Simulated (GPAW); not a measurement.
BaF2 (Frankdicksonite), treated twice.

Symmetry: Fm-3m, No. 225, cubic system. Conventional cell: a = 6.200 Å, b = 6.200 Å, c = 6.200 Å, α = 90.00°, β = 90.00°, γ = 90.00°. Nearest to Ba lie 8 F at 2.68 Å. Nearest to F lie 4 Ba at 2.68 Å. Farther neighbours and most contacts between anions are not listed.

```xyz
3
Lattice="0.0000 3.1001 3.1001 3.1000 0.0000 3.1000 3.1001 3.1001 0.0000" Properties=species:S:1:pos:R:3 pbc="T T T"
Ba    0.0000    0.0000    0.0000
F     1.5500    1.5500    1.5500
F     4.6501    4.6501    4.6501
```

The cell and positions come from the Crystallography Open Database and are kept as given unless a step says otherwise. Spin-orbit coupling is left out unless a run names it.

The first (GPAW, G0W0 on PBE, PAW, 4×4×4 mesh, 326 bands, screening to 180 eV, Godby-Needs plasmon pole) moved the gap on the mesh from 6.78 eV to 9.45 eV.

**Question.** What gap does the second give (GPAW, G0W0 on PBE, PAW, 4×4×4 mesh, 326 bands, screening to 180 eV, full frequency, Hilbert transform)?

9.53 eV, that is +0.08 eV from the first. These two treatments agree here; that need not hold for other pole counts or grids.

These stock PAW sets were not made for GW.

In the G0W0 run levels were corrected at 2 k points alone, so a gap called «on the mesh» is the least over those, and an edge elsewhere would be missed.

Wall times in the study that this comes from, which may hold more runs than are used here (GPAW, PBE, BaF2, 3 atoms, cutoff 600 eV), all on 4 MPI ranks of Intel Xeon Platinum 8488C (Sapphire Rapids), shared host:

| run | k-mesh | bands | screening cutoff | frequencies | wall time |
| --- | --- | --- | --- | --- | --- |
| SCF | 6×6×6 | – | – | – | 5.5 s |
| states at fixed density | 4×4×4 | 713 | – | – | 17 s |
| G0W0 | 4×4×4 | 326 | 180 eV | plasmon pole | 3.2 min |
| G0W0 | 4×4×4 | 326 | 180 eV | full frequency | 5.9 min |

Each time is that of one step. Some steps read the files of earlier runs, which need not all be listed here.

[Paths, hosts, dates, memory and timing lines, banners, echoed tables and standing remarks are left out of the program output.]

[Logs are printed without paths, hosts, clocks, repeated set-up lines and the standing remarks that a program may print on its own settings, such as how far it seeks lower states.]

[Runs of the session that timed out or met a known fault of the program may be left out.]

[Hosts, paths, dates, database ids (printed as entryN), source tags and the programs' standing remarks are cut or masked in the printed files.]
